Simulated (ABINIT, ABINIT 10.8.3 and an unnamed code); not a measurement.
**Do two plane-wave codes agree on ScHO2 (R-3m)?**

At matched settings, how closely do two programs agree for ScHO2 (R-3m)?

Method: PBEsol and many-body steps on it, plane waves, in ABINIT 10.8.3 and the unnamed code.

This is a report of a sequence of runs, with most program output left out.

## 1. Starting point

The structure is trigonal, space group R-3m (No. 166). Conventional cell: a = 3.233 Å, b = 3.233 Å, c = 13.593 Å, α = 90.00°, β = 90.00°, γ = 120.00°. Nearest to Sc lie 6 O at 2.14 Å. Nearest to H lie 2 O at 1.22 Å. O has 1 H at 1.22 Å and 3 Sc at 2.14 Å nearest. Farther neighbours and most contacts between anions are not listed.

The cell and positions are those that the Materials Project relaxed with its own functionals (PBE, PBE+U or r2SCAN), kept fixed.

## 2. Empty states on the mesh, 4×4×4 mesh, 142 bands

This step: ABINIT 10.8.3; DFT, PBEsol, plane waves, norm-conserving pseudopotentials.

The sums over transitions need many empty states on a uniform mesh; this step solves for them.

The input, run.abi:

```
acell 3*1.0 Angstrom
rprim 
  1.616589043500 0.933338119408 4.530924155205
  -1.616589043500 0.933338119408 4.530924155205
  0.000000000000 -1.866676238893 4.530924155189
ntypat 3
znucl 21 1 8
natom 4
typat 1 2 3 3
xred 
  0.000000000000 0.000000000000 0.000000000000
  0.500000000000 0.500000000000 0.500000000000
  0.589701000000 0.589701000000 0.589701000000
  0.410299000000 0.410299000000 0.410299000000
pp_dirpath "pseudos"
pseudos "Sc.upf, H.upf, O.upf"
ecut 36
ngkpt 4 4 4
nshiftk 1
shiftk 0 0 0
kptopt 1
chksymbreak 0
irdden 1
istwfk *1
nband 142
prtvol 0
optdriver 6
gwr_task "HDIAGO"
paral_kgb 0
occopt 1
indata_prefix "in"
outdata_prefix "out"
tmpdata_prefix "tmp"
```

The run is started by

```console
$ OMP_NUM_THREADS=1 mpirun -n 4 abinit run.abi > log
```

Numbers from this step:

* gap: 4.075 eV
* k of the valence top: 0.5, 0.5, 0.5
* k of the conduction bottom: 0.5, 0.5, 0
* least direct gap: 4.632 eV
* k points computed: 13
* lowest point of the top converged band, above the valence top: 109.4652 eV

On this mesh the gap is 4.075 eV.

The density comes from a self-consistent run that is not shown.

## 3. Screening, 4×4×4 mesh, 61 bands, screening to 141.5 eV

The RPA dielectric matrix is built and inverted for each q.

This step: RPA screening on PBEsol, plane waves, norm-conserving pseudopotentials.

Changes to run.abi since step 2:

```diff
@@ -22,10 +22,11 @@
 chksymbreak 0
-irdden 1
 istwfk *1
-nband 142
-prtvol 0
-optdriver 6
-gwr_task "HDIAGO"
-paral_kgb 0
 occopt 1
+irdwfk 1
+optdriver 3
+nband 61
+ecuteps 5.2
+inclvkb 2
+awtr 1
+symchi 1
 indata_prefix "in"
```

Numbers from this step:

- ε∞ with local fields, on this mesh, along the program's q direction: 3.921
- the same without local fields: 4.271
- plasma frequency: 28.40 eV
- plane waves in the screening matrix: 159

Local fields lower ε∞ by 8 %.

## 4. ABINIT, norm-conserving, Godby-Needs plasmon pole

The self-energy is evaluated for the states that the input lists, and the levels follow from it, in one-shot runs by the linearised quasiparticle equation.

This step: G0W0 on PBEsol, plane waves, norm-conserving pseudopotentials.

Changes to run.abi since step 3:

```diff
@@ -25,8 +25,21 @@
 irdwfk 1
-optdriver 3
+optdriver 4
 nband 61
+gwcalctyp 0
+ecutsigx 36
+symsigma 1
+nkptgw 4
+kptgw 
+  0.5000000000 0.5000000000 0.5000000000
+  0.5000000000 0.5000000000 0.0000000000
+  0.2500000000 0.2500000000 0.0000000000
+  0.0000000000 0.0000000000 0.0000000000
+bdgw 
+  11 14
+  11 14
+  11 14
+  10 15
 ecuteps 5.2
-inclvkb 2
-awtr 1
-symchi 1
+irdscr 1
+ppmodel 1
 indata_prefix "in"
```

This step gave:

- G0W0 gap on the mesh: 6.629 eV
- starting gap on the mesh: 4.075 eV
- k of the valence top: 0, 0, 0
- k of the conduction bottom: 0.5, 0.5, 0
- Z at the valence top: 0.793
- Z at the conduction bottom: 0.817
- least direct G0W0 gap on the computed points: 7.159 eV

The gap on the mesh goes from 4.08 eV to 6.63 eV, a correction of +2.55 eV.

## 5. Screening, 4×4×4 mesh, 61 bands, screening to 141.5 eV

This step: RPA screening on PBEsol, plane waves, norm-conserving pseudopotentials.

Changes to run.abi since step 4:

```diff
@@ -25,21 +25,14 @@
 irdwfk 1
-optdriver 4
+optdriver 3
 nband 61
-gwcalctyp 0
-ecutsigx 36
-symsigma 1
-nkptgw 4
-kptgw 
-  0.5000000000 0.5000000000 0.5000000000
-  0.5000000000 0.5000000000 0.0000000000
-  0.2500000000 0.2500000000 0.0000000000
-  0.0000000000 0.0000000000 0.0000000000
-bdgw 
-  11 14
-  11 14
-  11 14
-  10 15
 ecuteps 5.2
-irdscr 1
-ppmodel 1
+inclvkb 2
+awtr 1
+symchi 1
+gwcalctyp 2
+nfreqre 16
+freqremax 40 eV
+nfreqim 8
+spmeth 1
+nomegasf 120
 indata_prefix "in"
```

Numbers from this step:

```
ε∞ with local fields, on this mesh, along the program's q direction : 3.938
the same without local fields                                       : 4.290
plasma frequency                                                    : 28.40 eV
plane waves in the screening matrix                                 : 159
```

## 6. ABINIT, norm-conserving, contour deformation

This step: G0W0 on PBEsol, plane waves, norm-conserving pseudopotentials.

Changes to run.abi since step 5:

```diff
@@ -25,14 +25,20 @@
 irdwfk 1
-optdriver 3
+optdriver 4
 nband 61
+gwcalctyp 2
+ecutsigx 36
+symsigma 1
+nkptgw 4
+kptgw 
+  0.5000000000 0.5000000000 0.5000000000
+  0.5000000000 0.5000000000 0.0000000000
+  0.2500000000 0.2500000000 0.0000000000
+  0.0000000000 0.0000000000 0.0000000000
+bdgw 
+  11 14
+  11 14
+  11 14
+  10 15
 ecuteps 5.2
-inclvkb 2
-awtr 1
-symchi 1
-gwcalctyp 2
-nfreqre 16
-freqremax 40 eV
-nfreqim 8
-spmeth 1
-nomegasf 120
+irdscr 1
 indata_prefix "in"
```

This step gave:

```
G0W0 gap on the mesh                         : 6.608 eV
starting gap on the mesh                     : 4.075 eV
k of the valence top                         : 0, 0, 0
k of the conduction bottom                   : 0.5, 0.5, 0
Z at the valence top                         : 0.765
Z at the conduction bottom                   : 0.783
least direct G0W0 gap on the computed points : 7.13 eV
```

Against G0W0 in ABINIT (4×4×4 mesh, 61 bands, screening to 141.5 eV, Godby-Needs plasmon pole), the gap moves by −0.021 eV.

## 7. The unnamed code, norm-conserving, Godby-Needs plasmon pole

This step: unnamed code; G0W0 on PBEsol, plane waves, norm-conserving pseudopotentials.

Now the one-shot GW correction: screening in the RPA, then the self-energy of the levels asked for.

The input, input.yaml:

```yaml
crystal:
  lattice:
    - [1.6165890435, 0.9333381194, 4.5309241552]
    - [-1.6165890435, 0.9333381194, 4.5309241552]
    - [0.0, -1.8666762389, 4.5309241552]
  atoms:
    - { symbol: Sc, position: [0.0, 0.0, 0.0] }
    - { symbol: H, position: [0.5, 0.5, 0.5] }
    - { symbol: O, position: [0.589701, 0.589701, 0.589701] }
    - { symbol: O, position: [0.410299, 0.410299, 0.410299] }
kpoints:
  mp_grid: { grid: [4, 4, 4] }
hamiltonian:
  xc: pbesol
  pseudopotentials: { kind: nc, accuracy: standard }
scf:
  occupations: { method: fixed }
gw:
  n_empty_bands: 49
  ecut_chi: 141.5
  qp_bands: [v2, c2]
  qp_kpoints:
    - [0.5, 0.5, 0.5]
    - [0.5, 0.5, 0.0]
    - [0.25, 0.25, 0.0]
    - [0.0, 0.0, 0.0]
  screening: { model: godby_needs }
  pair_densities: pseudo
  plasmon_pole_fit_frequency: 28.4037
basis:
  ecutwfc: 979.61
```

The run is started by

```console
$ dft run input.yaml --threads 4 --pin off --max-ram 5529MiB --backend cpu --events-out ev --progress --plain --runs-dir out
```

The job ended after 19 s (4 threads; peak memory 0.39 GiB).

This step gave:

```yaml
g0w0_gap_on_the_mesh: 6.621 eV
starting_gap_on_the_mesh: 4.069 eV
z_at_the_valence_top: 0.7932
z_at_the_conduction_bottom: 0.8129
k_of_the_valence_top: 0, 0, 0
k_of_the_conduction_bottom: 0, -0.5, -0.5
gap_by_the_linearised_equation: 6.642 eV
```

Against G0W0 in ABINIT (4×4×4 mesh, 61 bands, screening to 141.5 eV, Godby-Needs plasmon pole), the gap moves by −0.008 eV.

## 8. The unnamed code, PAW, contour deformation

This step: G0W0 on PBEsol, plane waves, PAW.

Changes to input.yaml since step 7:

```diff
@@ -14,3 +14,2 @@
   xc: pbesol
-  pseudopotentials: { kind: nc, accuracy: standard }
 scf:
@@ -26,6 +25,2 @@
     - [0.0, 0.0, 0.0]
-  screening: { model: godby_needs }
-  pair_densities: pseudo
-  plasmon_pole_fit_frequency: 28.4037
-basis:
-  ecutwfc: 979.61
+  screening: { model: contour_deformation }
```

Elapsed: 8.1 s, on 4 threads; peak memory 0.31 GiB.

Numbers from this step:

```yaml
g0w0_gap_on_the_mesh: 6.520 eV
starting_gap_on_the_mesh: 4.054 eV
z_at_the_valence_top: 0.7613
z_at_the_conduction_bottom: 0.7801
k_of_the_valence_top: 0, 0, 0
k_of_the_conduction_bottom: 0, -0.5, -0.5
gap_by_the_linearised_equation: 6.587 eV
```

Against G0W0 in ABINIT (4×4×4 mesh, 61 bands, screening to 141.5 eV, contour deformation), the gap moves by −0.088 eV.

## 9. The unnamed code, norm-conserving, contour deformation

This step: G0W0 on PBEsol, plane waves, norm-conserving pseudopotentials.

Changes to input.yaml since step 8:

```diff
@@ -14,2 +14,3 @@
   xc: pbesol
+  pseudopotentials: { kind: nc, accuracy: standard }
 scf:
@@ -26 +27,4 @@
   screening: { model: contour_deformation }
+  pair_densities: pseudo
+basis:
+  ecutwfc: 979.61
```

It took 19 s on 4 threads; peak memory 0.39 GiB; 74 s of CPU time.

This step gave:

- G0W0 gap on the mesh: 6.561 eV
- starting gap on the mesh: 4.069 eV
- k of the valence top: 0, 0, 0
- k of the conduction bottom: 0, -0.5, -0.5
- gap by the linearised equation: 6.624 eV

Against G0W0 in ABINIT (4×4×4 mesh, 61 bands, screening to 141.5 eV, contour deformation), the gap moves by −0.047 eV.

## 10. The runs together

Times are wall times on the hardware named with each run, good to a factor of about two.

| run | mesh | bands | screening cutoff (eV) | DFT gap (eV) | gap on the mesh (eV) | direct (eV) | ε∞ used | time |
| --- | --- | --- | --- | --- | --- | --- | --- | --- |
| ABINIT, norm-conserving, Godby-Needs plasmon pole | 4×4×4 | 61 | 141.5 | 4.075 | 6.629 | 7.159 | 3.92 | - |
| ABINIT, norm-conserving, contour deformation | 4×4×4 | 61 | 141.5 | 4.075 | 6.608 | 7.130 | 3.94 | - |
| unnamed code, norm-conserving, Godby-Needs plasmon pole | 4×4×4 | 61 | 141.5 | 4.069 | 6.621 | - | 3.93 | 19 s |
| unnamed code, PAW, contour deformation | 4×4×4 | 61 | 141.5 | 4.054 | 6.520 | - | 3.96 | 8.1 s |
| unnamed code, norm-conserving, contour deformation | 4×4×4 | 61 | 141.5 | 4.069 | 6.561 | - | 3.93 | 19 s |

## 11. Results

```
ABINIT, norm-conserving, Godby-Needs plasmon pole : 6.629 eV
ABINIT, norm-conserving, contour deformation      : 6.608 eV
unnamed code, norm-conserving, Godby-Needs plasmon pole : 6.621 eV
unnamed code, PAW, contour deformation                  : 6.520 eV
unnamed code, norm-conserving, contour deformation      : 6.561 eV
known limits                                      : not at the basis limit
```

**Reading.** The unnamed code, norm-conserving, Godby-Needs plasmon pole lies −0.008 eV from ABINIT, norm-conserving, Godby-Needs plasmon pole; the starts differ by −0.006 eV and the shifts by −0.002 eV. The unnamed code solves the quasiparticle equation for its root while ABINIT linearises it; linearised, the unnamed code gives 6.642 eV, +0.013 eV from ABINIT. The unnamed code, PAW, contour deformation lies −0.088 eV from ABINIT, norm-conserving, contour deformation; the starts differ by −0.021 eV and the shifts by −0.067 eV. The unnamed code solves the quasiparticle equation for its root while ABINIT linearises it; linearised, the unnamed code gives 6.587 eV, −0.021 eV from ABINIT. The unnamed code, norm-conserving, contour deformation lies −0.047 eV from ABINIT, norm-conserving, contour deformation; the starts differ by −0.006 eV and the shifts by −0.041 eV. The unnamed code solves the quasiparticle equation for its root while ABINIT linearises it; linearised, the unnamed code gives 6.624 eV, +0.016 eV from ABINIT. Rows with PAW differ in potentials and in the treatment of core-valence exchange; only pairs with norm-conserving files and the same frequency model test the programs themselves. The unnamed code builds its density on the GW mesh itself and its time holds the whole chain; ABINIT read a density from a denser mesh. Bands and cutoff are finite, so the gap is not at the basis limit. The miss can reach some tenths of an eV and take either sign; the mesh is an error of its own. A denser mesh or path gives a starting gap of 3.96 eV: the GW mesh misses a band edge, so its gaps are not the fundamental one.

[Paths, hosts, dates, memory and timing lines, banners, echoed tables and standing remarks are left out of the program output.]

[Logs are printed without paths, hosts, clocks, repeated set-up lines and the standing remarks that a program may print on its own settings, such as how far it seeks lower states.]

[Runs of the session that timed out or met a known fault of the program may be left out.]

[Hosts, paths, dates, database ids (printed as entryN), source tags and the programs' standing remarks are cut or masked in the printed files.]

[G0W0 gaps are taken among the corrected bands and points alone; a level outside them can change the order at an edge.]

[Where the unnamed code stands beside ABINIT at settings called matched, ABINIT's density can come from a denser mesh and the files from another edition; pairs whose starting gaps differed by over 0.03 eV were left out, so agreement reads better than it is.]
